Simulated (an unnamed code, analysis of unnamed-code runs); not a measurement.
## In_Si (+1) in a 54-atom cell of SiC (F-43m)

How does the lattice of SiC (F-43m) respond to In_Si at charge +1, and which states lie at the filling edge? The model is a cell of 54 host atoms with 1 Si taken out and 1 In put in.

Main program and level: unnamed code; plane-wave PAW DFT, PBE; relaxation and single points of a defect supercell at fixed charge in a uniform background.

### Step 1. Starting point

The cell holds 54 atoms: 26 Si, 27 C and 1 In. Its edges and angles: a = 9.290 Å, b = 9.290 Å, c = 9.290 Å, α = 60.0°, β = 60.0°, γ = 60.0°. It derives from SiC (space group F-43m). Nearest the centre at fractional (0.333, 0.667, 0.667): In35 at 0.00 Å, C18 at 1.90 Å, C36 at 1.90 Å, C30 at 1.90 Å, C34 at 1.90 Å, Si25 at 3.10 Å, Si17 at 3.10 Å, Si13 at 3.10 Å. The cell carries charge +1.

Structure file:

```xyz
54
Lattice="0.0000 6.5691 6.5691 6.5691 0.0000 6.5691 6.5691 6.5691 0.0000" Properties=species:S:1:pos:R:3 pbc="T T T"
Si    0.0000    0.0000    0.0000
C     1.0948    1.0948    1.0948
Si    2.1897    2.1897    0.0000
C     3.2845    3.2845    1.0948
Si    4.3794    4.3794    0.0000
C     5.4742    5.4742    1.0948
Si    2.1897    0.0000    2.1897
C     3.2845    1.0948    3.2845
Si    4.3794    2.1897    2.1897
C     5.4742    3.2845    3.2845
Si    6.5691    4.3794    2.1897
C     7.6639    5.4742    3.2845
Si    4.3794    0.0000    4.3794
C     5.4742    1.0948    5.4742
Si    6.5691    2.1897    4.3794
C     7.6639    3.2845    5.4742
Si    8.7588    4.3794    4.3794
C     9.8536    5.4742    5.4742
Si    0.0000    2.1897    2.1897
C     1.0948    3.2845    3.2845
Si    2.1897    4.3794    2.1897
C     3.2845    5.4742    3.2845
Si    4.3794    6.5691    2.1897
C     5.4742    7.6639    3.2845
Si    2.1897    2.1897    4.3794
C     3.2845    3.2845    5.4742
Si    4.3794    4.3794    4.3794
C     5.4742    5.4742    5.4742
Si    6.5691    6.5691    4.3794
C     7.6639    7.6639    5.4742
Si    4.3794    2.1897    6.5691
C     5.4742    3.2845    7.6639
Si    6.5691    4.3794    6.5691
C     7.6639    5.4742    7.6639
In    8.7588    6.5691    6.5691
C     9.8536    7.6639    7.6639
Si    0.0000    4.3794    4.3794
C     1.0948    5.4742    5.4742
Si    2.1897    6.5691    4.3794
C     3.2845    7.6639    5.4742
Si    4.3794    8.7588    4.3794
C     5.4742    9.8536    5.4742
Si    2.1897    4.3794    6.5691
C     3.2845    5.4742    7.6639
Si    4.3794    6.5691    6.5691
C     5.4742    7.6639    7.6639
Si    6.5691    8.7588    6.5691
C     7.6639    9.8536    7.6639
Si    4.3794    4.3794    8.7588
C     5.4742    5.4742    9.8536
Si    6.5691    6.5691    8.7588
C     7.6639    7.6639    9.8536
Si    8.7588    8.7588    8.7588
C     9.8536    9.8536    9.8536
```

Known beforehand: the electronic dielectric constant, 7.06, and the static one, 10.43, computed on the host (DFPT, PBEsol, on the r2SCAN cell), and a cell off the functional's own equilibrium shifts the ionic part.

The cell's shortest repeat is 9.3 Å.

### Step 2. Relaxation, PBE

Each atom starts 0.05 Å or so off its site in a random direction: a symmetric start keeps its symmetry, and would miss off-centre moves and Jahn–Teller distortions. Forces are taken at the zone centre alone. The cell holds 1 electron fewer than the neutral one, with a uniform background that keeps it neutral on the whole.

The input, qp1.relax_smeared/input.yaml:

```yaml
crystal:
  lattice:
    - [0.0, 2.18969493, 2.18969493]
    - [2.18969493, 0.0, 2.18969493]
    - [2.18969493, 2.18969493, 0.0]
  atoms:
    - { symbol: Si, position: [0.0, 0.0, 0.0] }
    - { symbol: C, position: [0.25, 0.25, 0.25] }
  supercell: [3, 3, 3]
  defects: [{ substitution: { at: 34, symbol: In } }]
total_charge: 1
basis:
  ecutwfc: 420
  xc_grid: 2
hamiltonian:
  xc: pbe
  pseudopotentials: { kind: paw, paw: { folder: soft_1 } }
kpoints:
  mp_grid: { grid: [1, 1, 1] }
scf:
  occupations: { method: fermi_dirac, width: 0.01 }
  max_iter: 60
output:
  forces: true
  charged_corrections: { epsilon: 7.06, static_epsilon: 10.43 }
relax:
  f_tol: 0.01
  max_steps: 80
  random_displacement: { amplitude: 0.05, seed: 9667 }
checkpoint:
  write: "../qp1.relax_smeared.run"
  compress: false
  write_wavefunctions: true
  write_every: 100000
```

On the command line:

```sh
> dft run input.yaml --threads 4 --pin off --max-ram 7536MiB --backend cpu --events-out ev --progress --plain --runs-dir out
```

Numbers of over 12 decimals in the logs are rounded to 6 here.

The program printed:

```text
[... repeated set-up lines and file paths are left out, and long positions are rounded to six places ...]
Engine: dft, aarch64-unknown-linux-gnu
Pseudopotentials: kind: paw
Pseudopotential: Si, paw, valence charge 4, recommended cutoff 420 eV (normal), soft_1/Si.paw
Pseudopotential: C, paw, valence charge 4, recommended cutoff 420 eV (normal), soft_1/C.paw
Pseudopotential: In, paw, valence charge 13, recommended cutoff 420 eV (normal), soft_1/In.paw
Functional definition: PBE
  parameter kappa = 0.804
  parameter beta = 0.066725
  exchange = pbe_x(kappa = kappa, mu = beta*pi^2/3)
  correlation = pbe_c(beta = beta)
Crystal: 54 atoms, lattice volume = 566.950 Å³
Basis set: ecut = 420 eV, 11017 PW (Γ), exchange–correlation on 128×128×128 points (8 copies of the dense FFT grid, shifted against one another)
Bands: 166, of which v1, the nominal top of the filled ones, is band 112 counted from 1 (111 counted from 0)
Symmetry: 1 space group operations
k-points: 1
Non-local potential: Si, projectors of the file, l = 0: 2, l = 1: 2, l = 2: 1
Non-local potential: C, projectors of the file, l = 0: 2, l = 1: 2, l = 2: 1
Non-local potential: In, projectors of the file, l = 0: 2, l = 1: 2, l = 2: 2, l = 3: 1
PAW form: soft (Blöchl's): semilocal exchange-correlation on the pseudo side does not see the compensation charge
PAW one-centre angular grid: Si, 110 points (default); XC on 64 Gauss nodes
PAW one-centre angular grid: C, 110 points (default); XC on 64 Gauss nodes
PAW one-centre angular grid: In, 590 points (default); XC on 64 Gauss nodes
Initial density: superposition of atomic densities (chi_scale 0.1, normalization cell, long waves kept (reshape's long-wave potential 0.11 eV rms))
Initial wavefunctions: pseudopotential atomic-orbital guess
Functional: x = pbe(κ = 0.804, μ = 0.219515), c = pbe(β = 0.066725)
SCF iter   1: F=—  HF=-28949.572691 eV  |F-HF|=—  |Δ(HF+E_count)|=         —  Δρ=1.43e-1  dr2=1.48e2  ethr=3.10e-3  ⟨swp⟩=6.0  Hψ=715  notcnv=0  defer=27
preconditioner: auto → Resta (q_TF=auto, 2.337 Å⁻¹)  ε∞=4.4  [insulator: Δε(μ)=0.027 eV  Ē_g=12.743 eV  σ=0.010 eV  W_gap=0.59  n_scr=112 (ndim 8)  ℏωp=23.3 eV  f_vac=0.000  D(μ)=71.56/eV (n_scr^D=1036)  ε∞_Penn≈4.4]
SCF iter   2: F=—  HF=-28908.512534 eV  |F-HF|=—  |Δ(HF+E_count)|=    4.11e1  Δρ=5.44e-2  dr2=1.92e1  ethr=3.10e-3  ⟨swp⟩=4.0  Hψ=428  notcnv=0  defer=47
SCF iter   3: F=—  HF=-28903.647181 eV  |F-HF|=—  |Δ(HF+E_count)|=    4.87e0  Δρ=1.71e-2  dr2=1.20e0  ethr=3.10e-3  ⟨swp⟩=3.0  Hψ=244  notcnv=0  defer=47
SCF iter   4: F=—  HF=-28903.687142 eV  |F-HF|=—  |Δ(HF+E_count)|=   4.00e-2  Δρ=1.03e-2  dr2=6.44e-1  ethr=5.36e-4  ⟨swp⟩=2.0  Hψ=197  notcnv=0  defer=47
SCF iter   5: F=—  HF=-28903.640418 eV  |F-HF|=—  |Δ(HF+E_count)|=   4.67e-2  Δρ=2.44e-3  dr2=2.65e-2  ethr=2.88e-4  ⟨swp⟩=1.0  Hψ=119  notcnv=0  defer=47
SCF iter   6: F=—  HF=-28903.645804 eV  |F-HF|=—  |Δ(HF+E_count)|=   5.39e-3  Δρ=1.55e-3  dr2=1.51e-2  ethr=1.18e-5  ⟨swp⟩=2.0  Hψ=237  notcnv=0  defer=47
SCF iter   7: F=—  HF=-28903.647184 eV  |F-HF|=—  |Δ(HF+E_count)|=   1.38e-3  Δρ=6.13e-4  dr2=1.84e-3  ethr=6.75e-6  ⟨swp⟩=2.0  Hψ=125  notcnv=0  defer=47
SCF iter   8: F=—  HF=-28903.647910 eV  |F-HF|=—  |Δ(HF+E_count)|=   7.26e-4  Δρ=2.44e-4  dr2=4.16e-4  ethr=8.22e-7  ⟨swp⟩=2.0  Hψ=232  notcnv=0  defer=47
SCF iter   9: F=—  HF=-28903.647928 eV  |F-HF|=—  |Δ(HF+E_count)|=   1.81e-5  Δρ=7.20e-5  dr2=3.42e-5  ethr=1.86e-7  ⟨swp⟩=1.0  Hψ=119  notcnv=0  defer=47
SCF iter  10: F=—  HF=-28903.647932 eV  |F-HF|=—  |Δ(HF+E_count)|=   3.99e-6  Δρ=2.30e-5  dr2=4.69e-6  ethr=1.53e-8  ⟨swp⟩=2.0  Hψ=232  notcnv=0  defer=47
SCF iter  11: F=-28903.647931 eV  HF=-28903.647932 eV  |F-HF|=5.56e-7  |Δ(HF+E_count)|=   1.73e-8  Δρ=7.21e-6  dr2=6.46e-7  ethr=1.12e-9  ⟨swp⟩=4.0  Hψ=476  notcnv=0
SCF 1 converged in 11 iterations: F = -28903.647931 eV  dr2 = 6.46e-7
  greatest PAW one-centre occupation: 0.981 electrons in one spin orbital (limit 2), on the In atom at site 34 (counted from 0), in its partial waves of l = 2
relax step   1: F+E_penalty+E_count = -28903.64793144 eV  Δ(F+E_penalty+E_count) = +0.000e0 eV  max|allowed force component| = 5.420e0 eV/Å  Δτ_max = 0.0000 Å  (11 SCF iters, dr2 threshold 2.50e-6 eV, accepted)
[... the SCF cycles and remarks between the steps are left out from here to the last step ...]
relax step   2: F+E_penalty+E_count = -28907.22069880 eV  Δ(F+E_penalty+E_count) = -3.573e0 eV  max|allowed force component| = 1.567e0 eV/Å  Δτ_max = 0.1851 Å  (9 SCF iters, dr2 threshold 1.00e-4 eV, accepted)
relax step   3: F+E_penalty+E_count = -28907.83878128 eV  Δ(F+E_penalty+E_count) = -6.181e-1 eV  max|allowed force component| = 2.363e-1 eV/Å  Δτ_max = 0.1081 Å  (11 SCF iters, dr2 threshold 1.00e-4 eV, accepted)
relax step   4: F+E_penalty+E_count = -28907.85259060 eV  Δ(F+E_penalty+E_count) = -1.381e-2 eV  max|allowed force component| = 8.276e-2 eV/Å  Δτ_max = 0.0242 Å  (7 SCF iters, dr2 threshold 3.49e-6 eV, accepted)
relax step   5: F+E_penalty+E_count = -28907.85415209 eV  Δ(F+E_penalty+E_count) = -1.561e-3 eV  max|allowed force component| = 2.042e-2 eV/Å  Δτ_max = 0.0061 Å  (10 SCF iters, dr2 threshold 4.28e-7 eV, accepted)
SCF iter   1: F=—  HF=-28907.854891 eV  |F-HF|=—  |Δ(HF+E_count)|=         —  Δρ=1.90e-3  dr2=3.88e-2  ethr=4.97e-5  ⟨swp⟩=5.0  Hψ=348  notcnv=0  defer=46
SCF iter   2: F=—  HF=-28907.854627 eV  |F-HF|=—  |Δ(HF+E_count)|=   2.63e-4  Δρ=1.70e-3  dr2=2.15e-2  ethr=1.73e-5  ⟨swp⟩=1.0  Hψ=191  notcnv=0  defer=47
SCF iter   3: F=—  HF=-28907.853905 eV  |F-HF|=—  |Δ(HF+E_count)|=   7.22e-4  Δρ=2.20e-4  dr2=5.75e-4  ethr=9.58e-6  ⟨swp⟩=1.0  Hψ=119  notcnv=0  defer=47
SCF iter   4: F=—  HF=-28907.853850 eV  |F-HF|=—  |Δ(HF+E_count)|=   5.55e-5  Δρ=2.04e-4  dr2=4.91e-4  ethr=2.57e-7  ⟨swp⟩=2.0  Hψ=137  notcnv=0  defer=47
SCF iter   5: F=—  HF=-28907.853798 eV  |F-HF|=—  |Δ(HF+E_count)|=   5.19e-5  Δρ=8.98e-5  dr2=1.22e-4  ethr=2.19e-7  ⟨swp⟩=1.0  Hψ=119  notcnv=0  defer=47
SCF iter   6: F=—  HF=-28907.853830 eV  |F-HF|=—  |Δ(HF+E_count)|=   3.19e-5  Δρ=4.35e-5  dr2=2.80e-5  ethr=5.44e-8  ⟨swp⟩=2.0  Hψ=122  notcnv=0  defer=47
SCF iter   7: F=—  HF=-28907.854274 eV  |F-HF|=—  |Δ(HF+E_count)|=   4.45e-4  Δρ=1.90e-5  dr2=4.17e-6  ethr=1.25e-8  ⟨swp⟩=2.0  Hψ=120  notcnv=0  defer=47
SCF iter   8: F=—  HF=-28907.854274 eV  |F-HF|=—  |Δ(HF+E_count)|=   2.75e-7  Δρ=9.70e-6  dr2=9.09e-7  ethr=1.86e-9  ⟨swp⟩=2.0  Hψ=182  notcnv=0  defer=47
SCF iter   9: F=—  HF=-28907.854274 eV  |F-HF|=—  |Δ(HF+E_count)|=   1.29e-8  Δρ=5.81e-6  dr2=3.56e-7  ethr=4.06e-10  ⟨swp⟩=2.0  Hψ=129  notcnv=0  defer=47
SCF iter  10: F=-28907.854274 eV  HF=-28907.854274 eV  |F-HF|=2.70e-8  |Δ(HF+E_count)|=   9.70e-9  Δρ=1.46e-6  dr2=3.09e-8  ethr=4.46e-11  ⟨swp⟩=4.0  Hψ=476  notcnv=0
SCF 6 converged in 10 iterations: F = -28907.854274 eV  dr2 = 3.09e-8
relax step   6: F+E_penalty+E_count = -28907.85427414 eV  Δ(F+E_penalty+E_count) = -1.221e-4 eV  max|allowed force component| = 1.682e-3 eV/Å  Δτ_max = 0.0017 Å  (10 SCF iters, accepted)
NSCF: frozen V_eff on 1 k-points
the band table was solved once a step of the walk had ended and its energy, with any forces and stress, was formed, with the checks that follow a solve (806 applications of the Hamiltonian). They found nothing against the state; [...]
SCF converged after 10 iterations
Free energy (F): -28907.854274 eV
Harris-Foulkes:  -28907.854274 eV  (|F-HF|=2.70e-8)
Internal energy: -28907.816084 eV  (E = F + TS)
E sigma→0 (E₀):  -28907.835179 eV
Entropy (-TS):   -0.038190 eV (-0.707 meV/atom)
Fermi energy:    9.962053 eV
--- Per-component energies (eV) ---
  E_band       = 781.191427
  E_kinetic    = 3797.869367
  E_local      = -3894.297072  (includes V_loc(G=0)·N_el)
  E_nonlocal   = 1509.260908
  E_hartree    = 1430.998040
  E_xc         = -2924.904943
  E_vxc        = -2958.047228  (∫ρ·V_xc dr)
  E_paw        = -20217.118784  (= ΣΔE_a)
  E_vpaw       = -535.592221  (= ΣTr[D̂ρ^β])
  E_aug_tail   = 0.001454  (compensation charges beyond the density's cutoff)
  E_ewald      = -8609.625053
  E_smearing   = -0.038190  (= −TS)
  E_closure    = -0.000000  (closes the sum)
  E_deformation_potential = 18.087657  (in the stress; not in F)
  Σ components = -28907.854274   (vs F -28907.854274, Δ=0.00e0)
--- Forces (eV/Å), atoms counted from 1 ---
  atom   1  Si     0.00002532    -0.00028741     0.00031449
  atom   2  C     -0.00072388     0.00003100    -0.00026563
  [... 15 atoms left out ...]
  atom  18  C     -0.00025355     0.00028124    -0.00000406
  [... 4 atoms left out ...]
  atom  23  Si     0.00019367    -0.00092196     0.00056472
  [... 1 atom left out ...]
  atom  25  Si     0.00001879    -0.00034532     0.00051728
  [... 4 atoms left out ...]
  atom  30  C      0.00020075     0.00011295     0.00047828
  atom  31  Si    -0.00047884     0.00010359    -0.00134736
  [... 2 atoms left out ...]
  atom  34  C     -0.00023260     0.00013684    -0.00001860
  atom  35  In    -0.00020626     0.00004197    -0.00017791
  atom  36  C      0.00011434     0.00046827     0.00015878
  [... 10 atoms left out ...]
  atom  47  Si     0.00016060     0.00048450    -0.00026782
  [... 5 atoms left out ...]
  atom  53  Si    -0.00020896     0.00028983     0.00009154
  [... 1 atom left out ...]
  max |Σ_I F_I| component: 1.54e-5 eV/Å
--- Charged-cell corrections in eV (Makov–Payne, q = +1.000 e, ε = 10.430) ---
  F (periodic)     = -28907.854274  (uncorrected; the corrections below are reported, never added to it)
  E_corr1          = +0.240896  (monopole, q²α_M/2εL)
  F Makov-Payne    = -28907.613379  (F + E_corr1; no measured alignment; for a localised charge, not one spread in a band: unchecked)
  no potential alignment in this run, which stands beside a crystal: run the host's input off dft write-host-input, and read the two finished runs by dft place-levels (neither reads a slab, a wire or a sheet, whose cell leaves a vacuum)
--- Band table (eV) ---
  k-point 0: bands = ["-5.6721", "-4.5696", "-4.5695", "-4.5695", [... 158 left out ...] "17.6622", "17.6868", "17.6868", "18.1979"]
--- Relaxed structure (6 steps of the walk, 6 accepted, 0 SCFs on fresh bases) ---
  F+E_penalty+E_count = -28907.85427414 eV   max|allowed force component| = 1.682e-3 eV/Å
  atoms:
    - { symbol: Si, position: [-7.221374623143736e-5, -0.000438, 0.000807] }
    - { symbol: C, position: [0.083258, 0.082836, 0.084077] }
    [... 15 atoms left out ...]
    - { symbol: C, position: [0.050781, 0.760321, 0.761566] }
    [... 4 atoms left out ...]
    - { symbol: Si, position: [0.333023, 0.002917, 0.667051] }
    [... 1 atom left out ...]
    - { symbol: Si, position: [0.333014, 0.330011, 0.004182] }
    [... 4 atoms left out ...]
    - { symbol: C, position: [0.427506, 0.383614, 0.761563] }
    - { symbol: Si, position: [0.333021, 0.665807, 0.004169] }
    [... 2 atoms left out ...]
    - { symbol: C, position: [0.427497, 0.760304, 0.384888] }
    - { symbol: In, position: [0.333340, 0.666133, 0.667385] }
    - { symbol: C, position: [0.427502, 0.760300, 0.761551] }
    [... 10 atoms left out ...]
    - { symbol: Si, position: [0.670141, 0.330030, 0.667034] }
    [... 5 atoms left out ...]
    - { symbol: Si, position: [0.670136, 0.665799, 0.667038] }
    [... 1 atom left out ...]
```

Wall time 17 s (4 threads of Arm Neoverse V1, shared host); peak memory 0.69 GiB; 62 s of CPU time.

The steps of the relaxation:

```tsv
step	energy less that of the first step (eV)	largest force component (eV/Å)
1	0.0000	5.4203
2	-3.5728	1.5673
3	-4.1908	0.2363
4	-4.2047	0.0828
5	-4.2062	0.0204
6	-4.2063	0.0017
```

The atoms that moved most (Å, from the sites as typed, ahead of the random displacement, the mean shift of all atoms taken out):

```tsv
atom	dx	dy	dz	length
C18	0.143	-0.143	-0.143	0.247
C30	-0.142	0.142	-0.143	0.247
C34	-0.142	-0.142	0.142	0.246
C36	0.142	0.142	0.142	0.246
Si17	-0.005	-0.021	-0.021	0.029
Si13	0.021	0.004	-0.021	0.029
Si29	-0.021	-0.004	-0.021	0.029
Si5	0.021	-0.021	0.005	0.029
```

The largest force component ends at 0.0017 eV/Å, within the tolerance of 0.01 eV/Å. The energy fell by 4.21 eV, counted from the randomly displaced start.

Neighbours of In35 at the end:

```tsv
atom	distance (Å)
C36	2.143
C34	2.143
C30	2.143
C18	2.143
Si47	3.126
Si33	3.126
Si53	3.126
Si21	3.126
Si23	3.126
Si25	3.126
Si5	3.126
Si51	3.126
Si13	3.126
Si31	3.126
Si17	3.126
Si29	3.126
```

(Continued in part 2 of 2.)

[Logs are printed without paths, hosts, clocks, repeated set-up lines and the standing remarks that a program may print on its own settings, such as how far it seeks lower states.]

[Hosts, paths, dates, database ids (printed as entryN), source tags and the programs' standing remarks are cut or masked in the printed files.]

[A defect's name tells the site on which it was built; relaxed atoms can leave that site.]

[For some hosts the program warned that the k-mesh of the response run may be too coarse for force constants and the static dielectric constant; such warnings are not shown here.]
